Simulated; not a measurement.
# CaO (Fm-3m): V_O, q = +1, part 2 of 2

Wanted: the geometry of V_O at charge +1 in CaO (Fm-3m), and the states that it brings. We take a cell of 54 host atoms with 1 O taken out.

Plane-wave PAW DFT, r2SCAN; relaxation and single points of a defect supercell at fixed charge in a uniform background.

So far: The structure; Relaxing the atoms, r2SCAN.

**3. Levels and charges at this geometry**

Level of this step: plane-wave PAW DFT, r2SCAN; single point of a charged defect supercell on the structure relaxed with r2SCAN; PAW set soft_1.

The relaxed structure is kept and the sampling changed to a 2×2×2 shifted mesh. This run also reports how far each state near the gap is spread, and the spin density at the nuclei.

The sampling is now a 2×2×2 shifted mesh.

The input, qp1_M1.point/input.yaml:

```yaml
crystal:
  checkpoint: "../qp1_M1.relax.run"
  host: checkpoint
total_charge: 1
basis:
  ecutwfc: 500
  xc_grid: 2
hamiltonian:
  xc: r2scan
  pseudopotentials: { kind: paw, paw: { folder: soft_1 } }
kpoints:
  mp_grid: { grid: [2, 2, 2], shift: [0.5, 0.5, 0.5] }
magnetization:
  spin_polarized: true
  initial_magnetization: 1
  spin_locking: { lock_magnetization: hard }
scf:
  occupations: { method: fermi_dirac, width: 0.01 }
  max_iter: 60
output:
  forces: true
  eigenvalues: true
  charged_corrections:
    epsilon: 3.85
    static_epsilon: 16.67
    defect_position: [0.5, 0.5, 0.5]
  eigenstates: { localisation: true }
  populations: true
  efg: {}
  band_densities: [{ bands: [v1, v1] }, { bands: [c1, c1] }]
  write_density: true
  write_potential: true
  volumetric_format: npy
checkpoint:
  read: "../qp1_M1.relax.run"
  write: "../qp1_M1.point.run"
  compress: false
  write_wavefunctions: false
  write_every: 100000
```

Launch:

```
$ dft run input.yaml --threads 4 --pin off --max-ram 15073MiB --backend cpu --events-out ev --progress --plain --runs-dir out
```

Numbers of over 12 decimals in the logs are rounded to 6 here.

The log of the run:

```text
[...]
crystal.checkpoint: the structure is that of <dir>, a `relax` run, at its step 4: its result, under r2scan at a charge of 1 e; 53 atoms read, 0 with a starting moment; crystal.structure_sha256 for this input is
[...]
Crystal: 53 atoms, lattice volume = 778.345 Å³
Basis set: ecut = 500 eV, 19795 PW (Γ), exchange–correlation on 160×160×160 points (8 copies of the dense FFT grid, shifted against one another)
Bands: 266, of which v1, the nominal top of the filled ones, is band 213 counted from 1 (212 counted from 0)
Symmetry: 1 space group operations
[...]
k-points: 4 of 8 (time reversal used)
[...]
Stability of the state it starts from, as read at its close in the collinear treatment: not read, because the mixer in use, unlike msr1, does not test its closes by its own steps (another_mixer); its run was given moments
Starting moments: Σ|m| = 1 μB on 53 of 53 sites; this step starts from the density that it was given
[...]
SCF iter   8: F=-64077.096387 eV  HF=-64077.096387 eV  |F-HF|=1.09e-9  |Δ(HF+E_count)|=   2.34e-8  Δρ=7.27e-7 (↑7.23e-7 ↓7.27e-7)  dr2=1.17e-8  dr2_τ=2.71e-10  dr2_m=1.10e-10  M=1.000 μB ∫|m|=1.036 μB  ethr=9.31e-12  ⟨swp⟩=7.5  Hψ=10190  notcnv=0
SCF 1 converged in 8 iterations: F = -64077.096387 eV  dr2 = 1.17e-8
[...]
this state was not tested for a lower state beside it, because the mixer in use, unlike msr1, does not test its closes by its own steps (another_mixer; see scf.mixing.algorithm and scf.lower_state_search)
SCF converged after 8 iterations
Magnetization: 1.0000 μB (213.0000 up, 212.0000 down)
Absolute magnetization: 1.0386 μB (∫|ρ↑−ρ↓|, with the PAW one-centre terms)
[...]
Per-site moments (μB) at R_I (Å): [(0.00101129, 1.003233), (0.000163131, 1.001467), (0.000323806, 1.001467), [... 50 left out ...]
Free energy (F): -64077.096387 eV
[...]
Internal energy: -64077.096387 eV  (E = F + TS)
E sigma→0 (E₀):  -64077.096387 eV
Fermi energy:    9.503437 (↑ 10.014738, ↓ 8.526833) eV
[...]
--- Forces (eV/Å), atoms counted from 1 ---
  atom   1  Ca    -0.00150579     0.00135912    -0.00563221
  atom   2  O      0.00041437     0.00086045     0.00226582
  [... 9 atoms left out ...]
  atom  12  O      0.00138710     0.00031387    -0.00078527
  [... 9 atoms left out ...]
  atom  22  O     -0.00183964    -0.00086668    -0.00088386
  [... 1 atom left out ...]
  atom  24  O     -0.00126296     0.00002416     0.00178937
  [... 3 atoms left out ...]
  atom  28  Ca    -0.00155155     0.00544128     0.01159532
  [... 3 atoms left out ...]
  atom  32  Ca     0.00160422     0.01796973    -0.00262778
  [... 1 atom left out ...]
  atom  34  Ca    -0.01620220     0.00022006    -0.00229851
  [... 4 atoms left out ...]
  atom  39  O     -0.00258604     0.00283575     0.00329176
  [... 4 atoms left out ...]
  atom  44  Ca     0.01639561     0.00097566    -0.00192665
  [... 1 atom left out ...]
  atom  46  Ca     0.00375143    -0.02097914    -0.00531209
  [... 3 atoms left out ...]
  atom  50  Ca    -0.00178601     0.00054613    -0.02032292
  [... 3 atoms left out ...]
  max |Σ_I F_I| component: 1.51e-3 eV/Å
--- PAW observables at the nuclei: V_zz in 10²¹ V/m², potentials from the cell's mean, atoms counted from 1 ---
  [... 22 lines on atoms farther from the defect left out ...]
  atom  12  O  V_zz =    +0.446775   η = 0.7138   by run symmetry: allowed
            electrostatic potential = -624.088469 V   contact ρ = 2155.366746 e/Å³   contact ρ_s (e/Å³): all electrons +0.042259, valence +0.052387
  [... 18 lines on atoms farther from the defect left out ...]
  atom  22  O  V_zz =    +0.444703   η = 0.7058   by run symmetry: allowed
[...]
atom  24  O  V_zz =    +0.447573   η = 0.7263   by run symmetry: allowed
[...]
atom  28  Ca V_zz =    +2.554566   η = 0.0063   by run symmetry: allowed
[...]
atom  32  Ca V_zz =    +2.537342   η = 0.0014   by run symmetry: allowed
[...]
atom  34  Ca V_zz =    +2.546477   η = 0.0012   by run symmetry: allowed
[...]
atom  39  O  V_zz =    +0.443406   η = 0.7126   by run symmetry: allowed
[...]
atom  44  Ca V_zz =    +2.542654   η = 0.0044   by run symmetry: allowed
[...]
atom  46  Ca V_zz =    +2.542514   η = 0.0033   by run symmetry: allowed
[...]
atom  50  Ca V_zz =    +2.523782   η = 0.0029   by run symmetry: allowed
[...]
--- Charged-cell corrections in eV (Makov–Payne, q = +1.000 e, ε = 3.850 of the electrons, 16.670 with the ions) ---
[...]
E_corr1          = +0.587187  (monopole, q²α_M/2εL)
  F Makov-Payne    = n/a  (the rows are of the electrons' constant alone; dft place-levels tells what screens the charge)
[...]
--- Band table (eV; the first three rows and the last of 8) ---
[...]
[... further k-points left out ...]
--- Löwdin populations: 53 sites ---
  site symbol       q [e]    m [muB]
     0     Ca      8.3366     0.0011
     1      O      7.3594     0.0001
  [... 9 atoms left out ...]
    11      O      7.3609     0.0087
  [... 9 atoms left out ...]
    21      O      7.3609     0.0086
  [... 1 atom left out ...]
    23      O      7.3609     0.0087
  [... 3 atoms left out ...]
    27     Ca      8.4017     0.0811
  [... 3 atoms left out ...]
    31     Ca      8.4016     0.0808
  [... 1 atom left out ...]
    33     Ca      8.4017     0.0809
  [... 4 atoms left out ...]
    38      O      7.3609     0.0087
  [... 4 atoms left out ...]
    43     Ca      8.4016     0.0809
  [... 1 atom left out ...]
    45     Ca      8.4015     0.0808
  [... 3 atoms left out ...]
    49     Ca      8.4016     0.0808
  [... 3 atoms left out ...]
  spilling = 0.018902 (of n_electrons = 425.000000)
--- Band densities, each state counted as filled ---
  window                                       electrons  max residual (eV)  cut levels
  bands: [v1, v1]                    1.000000 + 1.000000             1.9e-4           0
  bands: [c1, c1]                    1.000000 + 1.000000             2.0e-4           1
```

It took 3.5 min on 4 threads of Arm Neoverse V2, shared host; peak memory 5.5 GiB; 13 min of CPU time.

Under r2SCAN at a 2×2×2 shifted mesh the largest force component on this structure is 0.03 eV/Å.

States next to the filling edge at the first k-point, on the run's own zero (eigenstates.tsv). The participation number counts the atoms that a state is spread over, of 53; bands count from 0.

```csv
spin,band,energy (eV),occupation,participation,largest share on,share
down,206,6.527,1.00,20.0,O53,0.09
down,207,6.527,1.00,19.9,O53,0.09
down,208,6.530,1.00,19.9,O4,0.07
down,209,6.640,1.00,23.5,O2,0.06
down,210,6.781,1.00,24.4,O4,0.06
down,211,6.781,1.00,24.3,O8,0.06
down,212,10.266,0.00,9.6,Ca28,0.13
down,213,11.539,0.00,44.9,Ca23,0.03
down,214,11.539,0.00,44.9,Ca30,0.03
down,215,11.552,0.00,43.0,Ca1,0.04
down,216,11.978,0.00,43.6,Ca1,0.03
up,207,6.521,1.00,19.8,O53,0.09
up,208,6.526,1.00,19.7,O4,0.08
up,209,6.630,1.00,23.0,O2,0.06
up,210,6.775,1.00,24.1,O4,0.06
up,211,6.776,1.00,24.1,O8,0.06
up,212,8.670,1.00,9.1,Ca28,0.13
up,213,11.520,0.00,40.7,Ca28,0.04
up,214,11.530,0.00,44.7,Ca23,0.03
up,215,11.531,0.00,44.7,Ca30,0.03
up,216,11.960,0.00,42.8,Ca28,0.03
up,217,11.961,0.00,42.9,Ca28,0.03
```

Under r2SCAN at the first k-point of a 2×2×2 shifted mesh, the highest filled state is spin up, spread over 9 of 53 atoms, and the lowest empty one, 1.60 eV above it, is spin down, spread over 10 of 53 atoms.

Löwdin populations of the atoms near the centre, and their excess over far atoms of the same element, which can also hold differences between inequivalent host sites (the log counts sites from 0):

```csv
atom,distance from the centre (Å),electrons,excess
Ca28,2.55,8.402,0.060
Ca46,2.56,8.402,0.060
Ca44,2.56,8.402,0.060
Ca34,2.56,8.402,0.060
Ca32,2.57,8.402,0.060
Ca50,2.57,8.402,0.060
O24,3.41,7.361,0.001
O22,3.41,7.361,0.001
```

The atoms' spheres hold 0.20 of the 1 μB, none over 0.02 μB.

Isotropic hyperfine couplings from the contact spin densities (Fermi contact term with core polarisation, no dipolar part), the largest:

```csv
atom,isotope,distance from the centre (Å),contact spin density (e/Å³),A (MHz)
Ca28,43Ca,2.55,0.574,-25.6
Ca34,43Ca,2.56,0.572,-25.5
Ca44,43Ca,2.56,0.572,-25.5
Ca32,43Ca,2.57,0.572,-25.5
Ca50,43Ca,2.57,0.571,-25.5
Ca46,43Ca,2.56,0.571,-25.5
O29,17O,3.42,0.0424,-3.8
O24,17O,3.41,0.0423,-3.8
O22,17O,3.41,0.0423,-3.8
O45,17O,3.42,0.0423,-3.8
```

Spin density in the ac plane at fractional y = 0.500, through the centre, with atoms of O within 0.45 Å of it.

Ten even steps from '_' (0.000 e/Å³) to '@' (0.076 e/Å³), each cell a mean:
```
__________________________________________________________
__________________________________________________________
__________________________________________________________
________....________________..____________________________
__________::..______________::..__________________________
__________________________________________________________
__________________________________________________________
____________________..::::....____________________________
__________________..--======--::..________________________
__________________::--++**##**++--..______________________
__________________..--**##%%%%##**==..____________________
________..::..____..--++##@@@@@@%%**--..______::..________
____________..______..--**%%@@@@%%##==::______....________
______________________..--++##%%%%##++--..________________
________________________..--==++**++==::..________________
__________________________....::----::....________________
________________________________......____________________
__________________________________________________________
____________________________..________________..__________
____________________________....______________::..________
____________________________..____________________..______
__________________________________________________________
__________________________________________________________
__________________________________________________________
```
Columns run along a (10.3 Å), rows up along c (10.3 Å). Atoms in or near the plane, at fractional coordinates: O at (0.17, 0.17), O at (0.17, 0.50), O at (0.17, 0.83), O at (0.50, 0.17), O at (0.50, 0.83), O at (0.83, 0.17), O at (0.83, 0.50), O at (0.83, 0.83).

Valence density in the ac plane at fractional y = 0.500, through the centre, with atoms of O within 0.45 Å of it. It is the smooth field of the valence electrons, not physical close to the nuclei.

Values in e/Å³, 13 rows by 16 columns, each cell a mean:
```
0.1 0.3 0.3 0.1 0.1 0.1 0.2 0.3 0.1 0.1 0.1 0.1 0.3 0.2 0.1 0.1
0.1 1.0 3.8 1.6 0.1 0.1 0.5 3.2 2.6 0.3 0.1 0.2 2.1 3.8 0.7 0.1
0.1 0.4 3.4 3.7 0.5 0.1 0.2 2.0 4.6 1.1 0.1 0.1 0.9 4.4 2.2 0.2
0.1 0.1 0.2 0.4 0.3 0.1 0.1 0.1 0.4 0.3 0.1 0.1 0.1 0.3 0.4 0.2
0.1 0.1 0.1 0.1 0.1 0.0 0.0 0.0 0.1 0.1 0.1 0.1 0.2 0.1 0.1 0.1
0.1 0.8 2.1 0.7 0.1 0.0 0.1 0.1 0.1 0.0 0.1 0.3 1.5 1.7 0.3 0.1
0.1 0.7 4.9 4.0 0.4 0.1 0.1 0.1 0.1 0.1 0.0 0.1 1.8 6.0 2.0 0.2
0.1 0.1 0.5 1.1 0.4 0.1 0.0 0.1 0.1 0.1 0.0 0.1 0.2 0.8 0.9 0.2
0.1 0.1 0.1 0.1 0.1 0.1 0.1 0.1 0.1 0.0 0.0 0.1 0.1 0.1 0.1 0.1
0.1 0.5 0.8 0.2 0.1 0.1 0.4 0.9 0.4 0.1 0.1 0.2 0.8 0.6 0.1 0.1
0.1 1.1 5.4 2.9 0.2 0.1 0.4 4.0 4.8 0.6 0.1 0.2 2.4 5.7 1.4 0.1
0.1 0.2 1.5 2.3 0.5 0.1 0.1 0.7 2.4 0.9 0.1 0.1 0.4 2.1 1.5 0.2
0.1 0.1 0.1 0.2 0.1 0.1 0.1 0.1 0.1 0.2 0.1 0.1 0.1 0.1 0.2 0.1
```
Columns run along a (10.3 Å), rows up along c (10.3 Å). Atoms in or near the plane, at fractional coordinates: O at (0.17, 0.17), O at (0.17, 0.50), O at (0.17, 0.83), O at (0.50, 0.17), O at (0.50, 0.83), O at (0.83, 0.17), O at (0.83, 0.50), O at (0.83, 0.83).

Electrostatic potential energy in the ac plane at fractional y = 0.500, through the centre, with atoms of O within 0.45 Å of it. With pseudopotentials it is smooth inside the atoms' cores, unlike the true potential.

Ten even steps from '0' (-29 eV) to '9' (12 eV), each cell a mean:
```
99999999999999999999999999999
99999999999999999999999899999
99942599999972369999995238999
99930039999971006999995002899
99972017999995003999999300599
99998558999999756999999975799
99999999999999999999999999999
99999999999999999999999999999
99999999999999999999999999999
99999999999999999999999999999
99942499999999999999995238999
99930039999999999999995002899
99982017999999999999999300599
99999658999999999999999965899
99999999999999999999999999999
99999999999999999999999999999
99999999999999999999999999999
99999999999999999999999999999
99831599999972269999995138999
99930039999971005999995002899
99972017999996103999999400599
99998658999999867999999975899
99999999999999999999999999999
99999999999999999999999999999
```
Columns run along a (10.3 Å; values clipped at the 3rd and 97th percentile), rows up along c (10.3 Å). Atoms in or near the plane, at fractional coordinates: O at (0.17, 0.17), O at (0.17, 0.50), O at (0.17, 0.83), O at (0.50, 0.17), O at (0.50, 0.83), O at (0.83, 0.17), O at (0.83, 0.50), O at (0.83, 0.83).

From the caveats of place-levels on the r2SCAN run of this state at a 2×2×2 shifted mesh, each cut to its opening words:

- charge +1 (1 μB): its alignment with the host at atomic sites is doubtful: the cell is too small to show whether the defect's potential has decayed: take a larger one
- charge +1 (1 μB): flagged: stability check not made

**4. What came out**

```yaml
charge: +1
total_moment: 1.00 μB, locked in the input
energy_gained_in_the_first_finished_relaxation_of_this_state_as_set_up: 1.41 eV, from the randomly displaced start
largest_displacement_from_the_ideal_sites: 0.13 Å
atoms_nearest_to_the_centre: Ca 2.55, Ca 2.56, Ca 2.56, Ca 2.56, Ca 2.57, Ca 2.57 Å
correction_by_place_levels_image_charge_and_alignment_r2scan: 0.06 eV
highest_filled_state_at_the_first_k_point: spin up, spread over 9 of 53 atoms
lowest_empty_state_at_the_first_k_point: 1.60 eV above it, spin down, spread over 10 of 53 atoms
largest_contact_hyperfine_coupling: -26 MHz (43Ca, Ca28)
```

In words: At charge +1 the cell relaxes by 1.41 eV from its start (a figure that depends in part on that start) in its first finished relaxation; after the last one (r2SCAN) atoms stand up to 0.13 Å from the ideal sites; at the first k-point the highest filled state is spread over 9 of 53 atoms and the lowest empty one lies 1.60 eV above it. place-levels (r2SCAN) holds charge +1 at 1 μB, and puts (+2/+1) at 1.54 eV and (+1/0) at 3.18 eV above the valence top, with a gap of 4.20 eV. The energy fell by 1.408 eV from the randomly displaced start; against the sites as typed, Ca46 ends farthest off, by 0.13 Å, once the mean shift is taken out. Against a neutral run at the same places, place-levels reads the difference in charge as narrow (0.69 Å where it is widest against the cell, wide from 1.46 Å); the carrier so read can be that of either run. Keep in mind: r2SCAN makes the gap too small and tends to spread out bound carriers.

[Logs are printed without paths, hosts, clocks, repeated set-up lines and the standing remarks that a program may print on its own settings, such as how far it seeks lower states.]

[Hosts, paths, dates, database ids (printed as entryN), source tags and the programs' standing remarks are cut or masked in the printed files.]

[A defect's name tells the site on which it was built; relaxed atoms can leave that site.]

[For some hosts the program warned that the k-mesh of the response run may be too coarse for force constants and the static dielectric constant; such warnings are not shown here.]
